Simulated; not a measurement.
# SiO2: deformation potentials from strained cells

What does a small strain do to the gap and valleys of SiO2? The cell was relaxed beforehand at this level; its volume lies 1.6 % over that of the starting entry.

Calculated with an electronic-structure code; DFT PBEsol, scalar-relativistic, plane waves, PAW; PAW set soft_1.

**1. Set-up**

The structure is trigonal, space group P3_121 (No. 152). The conventional cell has a = 4.950 Å, b = 4.950 Å, c = 5.442 Å, α = 90.00°, β = 90.00°, γ = 120.00°. Si has 4 O at 1.62 Å nearest. O has 2 Si at 1.62 Å nearest. Farther neighbours and most contacts between anions are not listed.

**2. Tight relaxation**

The runs that follow take small differences, which need a base closer to rest than an ordinary relaxation gives.

Contents of input.yaml:

```yaml
crystal:
  lattice:
    - [4.949705659, 0.0, 0.0]
    - [-2.4748528295, 4.2865708419, 0.0]
    - [0.0, 0.0, 5.4422416418]
  atoms:
    - { symbol: Si, position: [0.5295673302, 0.5295673302, 0.0] }
    - { symbol: Si, position: [0.0, 0.4704326698, 0.6666666667] }
    - { symbol: Si, position: [0.4704326698, 0.0, 0.3333333333] }
    - { symbol: O, position: [0.2668160418, 0.4125625775, 0.7856153131] }
    - { symbol: O, position: [0.5874374225, 0.8542534643, 0.1189486464] }
    - { symbol: O, position: [0.1457465357, 0.7331839582, 0.4522819798] }
    - { symbol: O, position: [0.4125625775, 0.2668160418, 0.2143846869] }
    - { symbol: O, position: [0.7331839582, 0.1457465357, 0.5477180202] }
    - { symbol: O, position: [0.8542534643, 0.5874374225, 0.8810513536] }
kpoints:
  mp_grid: { grid: [6, 6, 4] }
hamiltonian:
  xc: pbesol
  pseudopotentials: { kind: paw, paw: { folder: soft_1 }, xc_functional: pbe }
scf:
  occupations: { method: fixed }
output:
  forces: true
  stress: true
  eigenvalues: true
basis:
  ecutwfc: 600.0
relax:
  adjacent_minimum: "off"
  f_tol: 0.001
  max_steps: 60
  cell: { stress_tol: 0.01 }
```

On the command line:

```bash
$ dft run input.yaml --threads 4 --pin off --max-ram 10240MiB --backend cpu --events-out ev --progress --plain --runs-dir out
```

Numbers of over 12 decimals in the logs are rounded to 6 here.

Output:

```text
Engine: dft, aarch64-unknown-linux-gnu
Pseudopotentials: kind: paw
Pseudopotential: Si, paw, valence charge 4, recommended cutoff 420 eV (normal), soft_1/Si.paw
Pseudopotential: O, paw, valence charge 6, recommended cutoff 420 eV (normal), soft_1/O.paw
Functional definition: PBEsol
  exchange = pbesol_x
  correlation = pbesol_c
Crystal: 9 atoms, lattice volume = 115.469 Å³
[...]
- { symbol: Si, position: [0.470433, 0.0, 0.333333] }
    - { symbol: O, position: [0.2668160418, 0.4125625775, 0.7856153131] }
    - { symbol: O, position: [0.5874374225, 0.8542534643, 0.118949] }
    - { symbol: O, position: [0.145747, 0.7331839582, 0.452282] }
    - { symbol: O, position: [0.4125625775, 0.2668160418, 0.2143846869] }
    - { symbol: O, position: [0.7331839582, 0.1457465357, 0.547718] }
    - { symbol: O, position: [0.854253, 0.5874374225, 0.881051] }
[key lines of the parts left out:]
SCF converged after 6 iterations
Free energy (F): -5239.905662 eV
Fermi energy:    2.240427 eV
P = ⅓ Tr σ = -0.0006 GPa (-0.006 kbar)
```

It took 6.4 s on 4 threads of Arm Neoverse V2, shared host; peak memory 0.5 GiB; 25 s of CPU time.

Little changed from the start: no atom moved by 0.005 Å and no cell edge by 0.1 %.

A gap read on the k-mesh alone can miss the band edges.

This step gave:

```yaml
free_energy: -5239.9057 eV
pressure: -6.40e-4 GPa
energy_per_atom: -582.2117 eV
volume_per_atom: 12.83 Å³/atom
vbm_k: 0.3333, 0.3333, 0
cbm_k: 0, 0, 0
gap_on_the_ground_state_mesh: 5.722 eV
direct_gap_on_the_ground_state_mesh: 6.034 eV
```

**3. Effective masses**

Central differences along 13 directions give the curvature at each extremum. Two step lengths are used, which the caption names.

input.yaml, the sections that differ from step 2:

```yaml
scf:
  occupations: { method: gaussian, width: 0.01 }
  n_extra_bands: 15
output:
  eigenvalues: true
  eigenstates:
    kpoints:
      - [0.0, 0.0, 0.0]
      - [0.006302161, -0.00315108, 0.0]
      - [0.0, 0.005457832, 0.0]
      - [0.0, 0.0, 0.006929277]
      - [0.004456301, 0.001631119, 0.0]
      - [0.004456301, -0.00608742, 0.0]
      - [0.004456301, -0.00222815, 0.004899739]
      - [0.004456301, -0.00222815, -0.004899739]
      [... 151 more points cut here ...]
checkpoint:
  read: start.run
  write: ck
  compress: false
  write_wavefunctions: false
  write_every: 100000
# crystal, kpoints, hamiltonian, basis: as in step 2
# relax: removed
```

Output:

```text
Warning: checkpoint.read: basis.xc_grid differs: saved 2, current 1 (points along each axis for each point of the dense box; where the key is left out runs that use forces, runs that use the stress, dielectric runs by a finite field, finite-displacement phonons, runs of phonons.displacement_patterns under a GGA or a meta-GGA, phonons by method: dfpt, dielectric runs by the response, runs on support functions, runs on [...]
[...]
--- Band table (eV; the first three rows and the last of 24) ---
  k-point 0: bands = [... 20 lower, 1.2390, 1.5566, 1.9278, 1.9278, 7.9622, 11.2984, 11.2984, 11.7436, ... 11 higher]
  k-point 1: bands = [... 20 lower, 1.1662, 1.7073, 2.0179, 2.1428, 8.5610, 11.1557, 11.1947, 11.2550, ... 11 higher]
  k-point 2: bands = [... 20 lower, 1.0365, 2.0233, 2.0233, 2.1513, 9.9095, 9.9095, 11.0506, 11.7370, ... 11 higher]
  k-point 23: bands = [... 20 lower, 1.3167, 1.4848, 1.6673, 1.6673, 10.8632, 11.7564, 11.7564, 12.0609, ... 11 higher]
[key lines of the parts left out:]
SCF converged after 2 iterations
Free energy (F): -5239.905778 eV
Fermi energy:    5.101331 eV
```

It took 24 s on 4 threads; peak memory 0.83 GiB; 96 s of CPU time.

Numbers from this step:

```yaml
free_energy: -5239.9058 eV
energy_per_atom: -582.2118 eV
gap: 5.722 eV
least_direct_gap_at_the_extrema: 6.034 eV
```

Principal masses from central differences at 0.008 and 0.03 1/Å; none where several bands meet, where no mass tensor could be fitted or where the gap at the point is too small for a parabola. Band extrema:

| band | point | k1 | k2 | k3 | valleys in the zone | degeneracy | E - E_VBM (eV) | direct gap there (eV) | m1 (m_e) | m2 (m_e) | m3 (m_e) | DOS mass of one valley (m_e) | conductivity mass (m_e) | non-parabolicity (1/eV) |
| --- | --- | --- | --- | --- | --- | --- | --- | --- | --- | --- | --- | --- | --- | --- |
| conduction | Γ | 0 | 0 | 0 | 1 | 1 | 5.722 | 6.034 | 0.488 | 0.501 | 0.501 | 0.496 | 0.496 | - |
| valence | K | 0.3333 | 0.3333 | 0 | 2 | 1 | 0 | 8.616 | 1.49 | 8.32 | 8.33 | 4.69 | 3.29 | - |
| valence | (0,0.26,-0.23) | 0 | 0.2577 | -0.2299 | 6 | 1 | -0.0304 | 7.038 | 1.66 | 3.39 | 9.81 | 3.81 | 3 | - |

The refined gap is 5.722 eV, within a few meV of the value on the ground-state mesh.

**4. Strained cell: uniform, +0.5 %**

Uniform scaling of the cell gives the volume potentials and the stiffness against it.

The cell differs from the one that the last finished run ended in (a 4.950 → 4.974 Å, b 4.950 → 4.974 Å, c 5.442 → 5.469 Å).

Contents of input.yaml:

```yaml
crystal:
  lattice:
    - [4.9744541873, 0.0, 0.0]
    - [-2.4872270936, 4.3080036961, 0.0]
    - [0.0, 0.0, 5.46945285]
  atoms:
    - { symbol: Si, position: [0.5295673302, 0.5295673302, 0.0] }
    - { symbol: Si, position: [0.0, 0.4704326698, 0.6666666667] }
    - { symbol: Si, position: [0.4704326698, 0.0, 0.3333333333] }
    - { symbol: O, position: [0.2668160418, 0.4125625775, 0.7856153131] }
    - { symbol: O, position: [0.5874374225, 0.8542534643, 0.1189486464] }
    - { symbol: O, position: [0.1457465357, 0.7331839582, 0.4522819798] }
    - { symbol: O, position: [0.4125625775, 0.2668160418, 0.2143846869] }
    - { symbol: O, position: [0.7331839582, 0.1457465357, 0.5477180202] }
    - { symbol: O, position: [0.8542534643, 0.5874374225, 0.8810513536] }
kpoints:
  mp_grid: { grid: [6, 6, 4] }
hamiltonian:
  xc: pbesol
  pseudopotentials: { kind: paw, paw: { folder: soft_1 }, xc_functional: pbe }
scf:
  occupations: { method: gaussian, width: 0.01 }
  n_extra_bands: 9
output:
  forces: true
  stress: true
  eigenvalues: true
  eigenstates: { kpoints: [[0.0, 0.0, 0.0], [0.333333333, 0.333333333, 0.0]] }
  write_potential: true
  volumetric_format: npy
basis:
  ecutwfc: 600.0
relax:
  adjacent_minimum: "off"
  f_tol: 0.002
  max_steps: 30
```

Output:

```text
[...]
- { symbol: Si, position: [0.473168, -3.543871210056765e-19, 0.333333] }
    - { symbol: O, position: [0.262033, 0.413611, 0.789587] }
    - { symbol: O, position: [0.586389, 0.848422, 0.122920] }
    - { symbol: O, position: [0.151578, 0.737967, 0.456253] }
    - { symbol: O, position: [0.413611, 0.262033, 0.210413] }
    - { symbol: O, position: [0.737967, 0.151578, 0.543747] }
    - { symbol: O, position: [0.848422, 0.586389, 0.877080] }
[key lines of the parts left out:]
SCF converged after 5 iterations
Free energy (F): -5239.903190 eV
Fermi energy:    4.947511 eV
P = ⅓ Tr σ = -0.4525 GPa (-4.525 kbar)
```

Elapsed: 21 s, on 4 threads; peak memory 0.51 GiB.

Relaxation path:

| step | energy less that of the first step (eV) | largest force component (eV/Å) |
| --- | --- | --- |
| 1 | 0.0000 | 0.1376 |
| 2 | -0.0040 | 0.1031 |
| 3 | -0.0069 | 0.2994 |
| 4 | -0.0077 | 0.1893 |
| 5 | -0.0126 | 0.0088 |
| 6 | -0.0126 | 0.0087 |
| 7 | -0.0126 | 0.0006 |

The run keeps the 6 symmetry operations that it works with, so distortions that break them were not tested.

The atoms that moved most (Å):

| atom | dx | dy | dz | length |
| --- | --- | --- | --- | --- |
| O4 | -0.026 | 0.005 | 0.022 | 0.034 |
| O5 | 0.009 | -0.025 | 0.022 | 0.034 |
| O6 | 0.017 | 0.021 | 0.022 | 0.034 |
| O8 | 0.009 | 0.025 | -0.022 | 0.034 |
| O7 | 0.017 | -0.021 | -0.022 | 0.034 |
| O9 | -0.026 | -0.005 | -0.022 | 0.034 |
| Si1 | -0.007 | -0.012 | 0.000 | 0.014 |
| Si2 | -0.007 | 0.012 | 0.000 | 0.014 |

The relaxed structure:

```xyz
9
Lattice="4.9745 0.0000 0.0000 -2.4872 4.3080 0.0000 0.0000 0.0000 5.4695" Properties=species:S:1:pos:R:3 pbc="T T T"
Si    1.3104    2.2696    0.0000
Si   -1.1769    2.0384    3.6463
Si    2.3538    0.0000    1.8232
O     0.2747    1.7818    4.3186
O     0.8067    3.6550    0.6723
O    -1.0815    3.1792    2.4955
O     1.4058    1.1288    1.1508
O     3.2940    0.6530    2.9740
O     2.7620    2.5262    4.7971
```

From the run's Fermi level; bands 1 to 24 are filled. Levels at the listed points:

| k1 | k2 | k3 | band 22 (eV) | band 23 (eV) | band 24 (eV) | band 25 (eV) | band 26 (eV) | band 27 (eV) |
| --- | --- | --- | --- | --- | --- | --- | --- | --- |
| 0 | 0 | 0 | -3.442 | -3.169 | -3.169 | 2.844 | 6.191 | 6.191 |
| 0.3333 | 0.3333 | 0 | -3.272 | -3.272 | -2.844 | 5.727 | 5.727 | 6.256 |

The pressure is -0.45 GPa.

From the first step to the last the energy fell by 0.013 eV, and the largest move was 0.034 Å (O4 and 5 other atoms alike).

**5. Strained cell: uniform, -0.5 %**

The same strain reversed: the difference of the two runs gives the linear term.

The cell differs from the one that the last finished run ended in (a 4.974 → 4.925 Å, b 4.974 → 4.925 Å, c 5.469 → 5.415 Å).

input.yaml, as its differences from that of step 4:

```diff
@@ -2,5 +2,5 @@
   lattice:
-    - [4.9744541873, 0.0, 0.0]
-    - [-2.4872270936, 4.3080036961, 0.0]
-    - [0.0, 0.0, 5.46945285]
+    - [4.9249571307, 0.0, 0.0]
+    - [-2.4624785653, 4.2651379877, 0.0]
+    - [0.0, 0.0, 5.4150304336]
   atoms:
```

Output:

```text
[...]
Crystal: 9 atoms, lattice volume = 113.746 Å³
Basis set: ecut = 600 eV, 3777 PW (Γ), exchange–correlation on 80×80×90 points (8 copies of the dense FFT grid, shifted against one another)
Bands: 33, of which v1, the nominal top of the filled ones, is band 24 counted from 1 (23 counted from 0)
Symmetry: 6 space group operations
[...]
- { symbol: Si, position: [0.0, 0.467874, 0.666667] }
    - { symbol: Si, position: [0.467874, 0, 0.333333] }
    - { symbol: O, position: [0.271163, 0.411454, 0.782013] }
    - { symbol: O, position: [0.588546, 0.859709, 0.115347] }
    - { symbol: O, position: [0.140291, 0.728837, 0.448680] }
    - { symbol: O, position: [0.411454, 0.271163, 0.217987] }
    - { symbol: O, position: [0.728837, 0.140291, 0.551320] }
    - { symbol: O, position: [0.859709, 0.588546, 0.884653] }
[key lines of the parts left out:]
SCF converged after 5 iterations
Free energy (F): -5239.902980 eV
Fermi energy:    5.259427 eV
P = ⅓ Tr σ = 0.5015 GPa (5.015 kbar)
```

Wall time 20 s (4 threads); peak memory 0.5 GiB.

The steps of the relaxation:

```
step  energy less that of the first step (eV)  largest force component (eV/Å)
   1                                   0.0000                          0.1452
   2                                  -0.0040                          0.1109
   3                                  -0.0060                          0.3404
   4                                  -0.0128                          0.0144
   5                                  -0.0128                          0.0145
   6                                  -0.0129                          0.0049
   7                                  -0.0129                          0.0003
```

Forces are held to the 6 operations that the run works with; a distortion that breaks them can't arise in this run.

The atoms that moved most (Å):

| atom | dx | dy | dz | length |
| --- | --- | --- | --- | --- |
| O5 | -0.008 | 0.023 | -0.020 | 0.031 |
| O9 | 0.024 | 0.005 | 0.020 | 0.031 |
| O8 | -0.008 | -0.023 | 0.020 | 0.031 |
| O7 | -0.016 | 0.019 | 0.020 | 0.031 |
| O6 | -0.016 | -0.019 | -0.020 | 0.031 |
| O4 | 0.024 | -0.005 | -0.020 | 0.031 |
| Si2 | 0.006 | -0.011 | 0.000 | 0.013 |
| Si3 | -0.013 | 0.000 | 0.000 | 0.013 |

Final coordinates:

```xyz
9
Lattice="4.9250 0.0000 0.0000 -2.4625 4.2651 0.0000 0.0000 0.0000 5.4150" Properties=species:S:1:pos:R:3 pbc="T T T"
Si    1.3104    2.2696    0.0000
Si   -1.1521    1.9955    3.6100
Si    2.3043    0.0000    1.8050
O     0.3223    1.7549    4.2346
O     0.7815    3.6668    0.6246
O    -1.1038    3.1086    2.4296
O     1.3587    1.1565    1.1804
O     3.2440    0.5984    2.9854
O     2.7848    2.5102    4.7904
```

From the run's Fermi level; bands 1 to 24 are filled. Levels at the listed points:

```csv
k1,k2,k3,band 22 (eV),band 23 (eV),band 24 (eV),band 25 (eV),band 26 (eV),band 27 (eV)
0,0,0,-3.646,-3.178,-3.178,2.879,6.202,6.202
0.3333,0.3333,0,-3.303,-3.303,-2.879,5.781,5.781,6.318
```

The pressure is 0.50 GPa.

**6. Strained cell: along x, +0.5 %**

A stretch along x gives the potentials and stresses for that axis.

The cell differs from the one that the last finished run ended in (a 4.925 → 4.974 Å, b 4.925 → 4.956 Å, c 5.415 → 5.442 Å).

input.yaml, as its differences from that of step 5:

```diff
@@ -2,5 +2,5 @@
   lattice:
-    - [4.9249571307, 0.0, 0.0]
-    - [-2.4624785653, 4.2651379877, 0.0]
-    - [0.0, 0.0, 5.4150304336]
+    - [4.9744541873, 0.0, 0.0]
+    - [-2.4872270936, 4.2865708419, 0.0]
+    - [0.0, 0.0, 5.4422416418]
   atoms:
```

Output:

```text
[...]
Crystal: 9 atoms, lattice volume = 116.047 Å³
Basis set: ecut = 600 eV, 3869 PW (Γ), exchange–correlation on 80×80×90 points (8 copies of the dense FFT grid, shifted against one another)
Bands: 33, of which v1, the nominal top of the filled ones, is band 24 counted from 1 (23 counted from 0)
Symmetry: 2 space group operations
[...]
- { symbol: Si, position: [-0.000354704, 0.470876, 0.666973] }
    - { symbol: Si, position: [0.471854, 0, 0.333333] }
    - { symbol: O, position: [0.263571, 0.412342, 0.788095] }
    - { symbol: O, position: [0.587951, 0.853694, 0.119478] }
    - { symbol: O, position: [0.148226, 0.733727, 0.452840] }
    - { symbol: O, position: [0.414499, 0.266273, 0.213826] }
    - { symbol: O, position: [0.734257, 0.146306, 0.547189] }
    - { symbol: O, position: [0.851228, 0.587658, 0.878572] }
[key lines of the parts left out:]
SCF converged after 6 iterations
Free energy (F): -5239.904993 eV
Fermi energy:    5.050437 eV
P = ⅓ Tr σ = -0.1420 GPa (-1.420 kbar)
```

Run time: 25 s. Hardware: 4 threads; peak memory 0.59 GiB; 98 s of CPU time.

Relaxation path:

```
step  energy less that of the first step (eV)  largest force component (eV/Å)
   1                                   0.0000                          0.1335
   2                                  -0.0009                          0.0805
   3                                  -0.0023                          0.0062
   4                                  -0.0023                          0.0007
```

Forces are held to the 2 operations that the run works with; a distortion that breaks them can't arise in this run.

The atoms that moved most (Å):

| atom | dx | dy | dz | length |
| --- | --- | --- | --- | --- |
| O4 | -0.016 | -0.001 | 0.013 | 0.021 |
| O9 | -0.016 | 0.001 | -0.013 | 0.021 |
| O6 | 0.011 | 0.002 | 0.003 | 0.012 |
| O7 | 0.011 | -0.002 | -0.003 | 0.012 |
| Si3 | 0.007 | 0.000 | 0.000 | 0.007 |
| O8 | 0.004 | 0.002 | -0.003 | 0.005 |
| O5 | 0.004 | -0.002 | 0.003 | 0.005 |

The relaxed structure:

```xyz
9
Lattice="4.9745 0.0000 0.0000 -2.4872 4.2866 0.0000 0.0000 0.0000 5.4422" Properties=species:S:1:pos:R:3 pbc="T T T"
Si    1.3143    2.2681   -0.0017
Si   -1.1729    2.0184    3.6298
Si    2.3472    0.0000    1.8141
O     0.2855    1.7675    4.2890
O     0.8014    3.6594    0.6502
O    -1.0876    3.1452    2.4645
O     1.3996    1.1414    1.1637
O     3.2886    0.6271    2.9779
O     2.7728    2.5190    4.7814
```

From the run's Fermi level; bands 1 to 24 are filled. Levels at the listed points:

```
    k1      k2  k3  band 22 (eV)  band 23 (eV)  band 24 (eV)  band 25 (eV)  band 26 (eV)  band 27 (eV)
     0       0   0        -3.518        -3.184        -3.163         2.854         6.184         6.206
0.3333  0.3333   0        -3.287        -3.276        -2.854         5.743         5.747         6.275
```

The relaxation ends 0.3 meV an atom lower, with a largest force component of 7.5e-4 eV/Å.

**7. Strained cell: along x, -0.5 %**

The opposite sign, so that central differences cancel the even orders.

The cell differs from the one that the last finished run ended in (a 4.974 → 4.925 Å, b 4.956 → 4.944 Å, γ 120.1 → 119.9°).

input.yaml, as its differences from that of step 6:

```diff
@@ -2,4 +2,4 @@
   lattice:
-    - [4.9744541873, 0.0, 0.0]
-    - [-2.4872270936, 4.2865708419, 0.0]
+    - [4.9249571307, 0.0, 0.0]
+    - [-2.4624785653, 4.2865708419, 0.0]
     - [0.0, 0.0, 5.4422416418]
```

Output:

```text
[...]
Crystal: 9 atoms, lattice volume = 114.892 Å³
Basis set: ecut = 600 eV, 3821 PW (Γ), exchange–correlation on 80×80×90 points (8 copies of the dense FFT grid, shifted against one another)
Bands: 33, of which v1, the nominal top of the filled ones, is band 24 counted from 1 (23 counted from 0)
Symmetry: 2 space group operations
[...]
- { symbol: Si, position: [0.00035997, 0.470046, 0.666374] }
    - { symbol: Si, position: [0.469041, 0, 0.333333] }
    - { symbol: O, position: [0.270055, 0.412841, 0.783192] }
    - { symbol: O, position: [0.586953, 0.854729, 0.118496] }
    - { symbol: O, position: [0.143306, 0.732772, 0.451842] }
    - { symbol: O, position: [0.410534, 0.267228, 0.214825] }
    - { symbol: O, position: [0.732224, 0.145271, 0.548170] }
    - { symbol: O, position: [0.857214, 0.587159, 0.883475] }
[key lines of the parts left out:]
SCF converged after 5 iterations
Free energy (F): -5239.904963 eV
Fermi energy:    5.152545 eV
P = ⅓ Tr σ = 0.1503 GPa (1.503 kbar)
```

It took 23 s on 4 threads; peak memory 0.6 GiB; 91 s of CPU time.

Relaxation path:

```
step  energy less that of the first step (eV)  largest force component (eV/Å)
   1                                   0.0000                          0.1387
   2                                  -0.0009                          0.0836
   3                                  -0.0023                          0.0053
   4                                  -0.0023                          0.0005
```

Forces are held to the 2 operations that the run works with; a distortion that breaks them can't arise in this run.

The atoms that moved most (Å):

```csv
atom,dx,dy,dz,length
O9,0.015,-0.001,0.013,0.020
O4,0.015,0.001,-0.013,0.020
O7,-0.011,0.002,0.002,0.011
O6,-0.011,-0.002,-0.002,0.011
Si3,-0.007,0.000,0.000,0.007
```

Final coordinates:

```cif
data_structure
_symmetry_space_group_name_H-M 'P 1'
_symmetry_Int_Tables_number 1
_cell_length_a 4.9250
_cell_length_b 4.9435
_cell_length_c 5.4422
_cell_angle_alpha 90.000
_cell_angle_beta 90.000
_cell_angle_gamma 119.876
_cell_volume 114.89
loop_
_atom_site_label
_atom_site_type_symbol
_atom_site_fract_x
_atom_site_fract_y
_atom_site_fract_z
_atom_site_occupancy
Si1 Si 0.53031 0.52995 0.00029 1
Si2 Si 0.00036 0.47005 0.66637 1
Si3 Si 0.46904 0.00000 0.33333 1
O4 O 0.27005 0.41284 0.78319 1
O5 O 0.58695 0.85473 0.11850 1
O6 O 0.14331 0.73277 0.45184 1
O7 O 0.41053 0.26723 0.21482 1
O8 O 0.73222 0.14527 0.54817 1
O9 O 0.85721 0.58716 0.88347 1
```

From the run's Fermi level; bands 1 to 24 are filled. Levels at the listed points:

```csv
k1,k2,k3,band 22 (eV),band 23 (eV),band 24 (eV),band 25 (eV),band 26 (eV),band 27 (eV)
0,0,0,-3.57,-3.184,-3.163,2.867,6.189,6.209
0.3333,0.3333,0,-3.299,-3.289,-2.867,5.761,5.766,6.299
```

The relaxation ends 0.3 meV an atom lower, with a largest force component of 5.2e-4 eV/Å.

(Part 1 of 2 ends here.)

[Launcher and loader lines and one remark on files are left out of these logs.]

[Logs are printed without paths, hosts, clocks, repeated set-up lines and the standing remarks that a program may print on its own settings, such as how far it seeks lower states.]

[Hosts, paths, dates, database ids (printed as entryN), source tags and the programs' standing remarks are cut or masked in the printed files.]
